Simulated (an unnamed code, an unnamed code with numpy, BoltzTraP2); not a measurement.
## BaWO4: Seebeck coefficient, 600 K against p-type doping, fitted and tested on a withheld row

System: BaWO4, 2 Ba, 2 W and 8 O in the cell, space group I4_1/a. Cell as run: a = 7.525, b = 7.525, c = 7.525 Å, angles 135.8, 135.8, 64.3°, 12 atoms. From the study “BaWO4: band edges, effective masses and transport”.

Method: DFT PBEsol, scalar-relativistic, plane waves, PAW (unnamed code). Settings shared by all rows: cutoff 420 eV, Gaussian occupations. Semilocal functionals usually give gaps that are too small, and light masses that are too light along with them. Spin–orbit coupling is left out, which can shift and split bands of the heavier elements. The cell is held at the given size, where this functional leaves a pressure of -2.1 GPa; gaps, masses and elastic constants belong to that cell.

Boltzmann transport in rigid bands with a constant relaxation time, without phonon drag. Mean of the diagonal.

Computed values, one withheld:

```
p-type doping (cm⁻³)  Seebeck coefficient, 600 K (μV/K)
            1.000e17                                  ?
            1.000e18                              850.9
            3.000e18                              756.2
            1.000e19                              652.5
            3.000e19                              557.8
            1.000e20                              454.2
            3.000e20                              359.8
            1.000e21                              256.9
```

Choose a law, fit it, and give the withheld Seebeck coefficient, 600 K (p-type doping = 1.000e17 cm⁻³).

**Law.** For a non-degenerate semiconductor the Seebeck coefficient moves by (k/e) ln 10 = 198 μV/K for each decade of carriers, a straight line in log10 n. Only rows with |S| over 200 μV/K (a picked bound, near the onset of degeneracy) and past any maximum of |S| are used. In symbols, S = c0 + c1 log10 n, with Seebeck coefficient, 600 K in μV/K.

**Fit.** Least squares on 7 rows: the means are 19.4901 for log10 n and 555.471 for the value; the sums about the means are Sxx = 7.00091 and Sxy = -1386.72. So c1 = Sxy/Sxx = -198.077 and c0 = 555.471 − c1 × 19.4901 = 4416.02.

```
p-type doping (cm⁻³)  log10 n  computed     fit  computed − fit
            1.000e18       18     850.9  850.63            0.27
            3.000e18   18.477     756.2  756.15            0.05
            1.000e19       19     652.5  652.56           -0.06
            3.000e19   19.477     557.8  558.07           -0.27
            1.000e20       20     454.2  454.48           -0.28
            3.000e20   20.477     359.8  360.00           -0.20
            1.000e21       21     256.9  256.40            0.50
```

The slope is -198 μV/K a decade, 100 % of the non-degenerate 198.

**Prediction.** At p-type doping = 1.000e17 cm⁻³, log10 n = 17, so the law predicts 1048.71 μV/K. The computed value is 1049.3 μV/K, 0.59 above the prediction (0.1 % of it). The row lies beyond the fitted rows, so this is an extrapolation. The miss is 2.2 times the rms residual of the fit, 0.27.

Wall times in the study that this comes from, which may hold more runs than are used here (unnamed code, PBEsol, BaWO4, 12 atoms, cutoff 420 eV), all on 4 threads of Intel Xeon at 2.50GHz (Skylake/Cascade Lake), shared host:

| run | k-mesh | dense mesh | runs | wall time |
| --- | --- | --- | --- | --- |
| SCF | 4×4×4 | – | 1 | 12 s |
| relaxation of atoms | 6×6×6 | – | 1 | 95 s |
| SCF, dense-mesh levels and bands, from a saved state | 6×6×6 | 10×10×10 | 1 | 80 s |
| SCF and states at listed k-points, from a saved state | 6×6×6 | – | 3 | 25 to 68 s each |

Each time is that of one step. Some steps read the files of earlier runs, which need not all be listed here.

[Launcher and loader lines and one remark on files are left out of these logs.]

[Logs are printed without paths, hosts, clocks, repeated set-up lines and the standing remarks that a program may print on its own settings, such as how far it seeks lower states.]

[Hosts, paths, dates, database ids (printed as entryN), source tags and the programs' standing remarks are cut or masked in the printed files.]
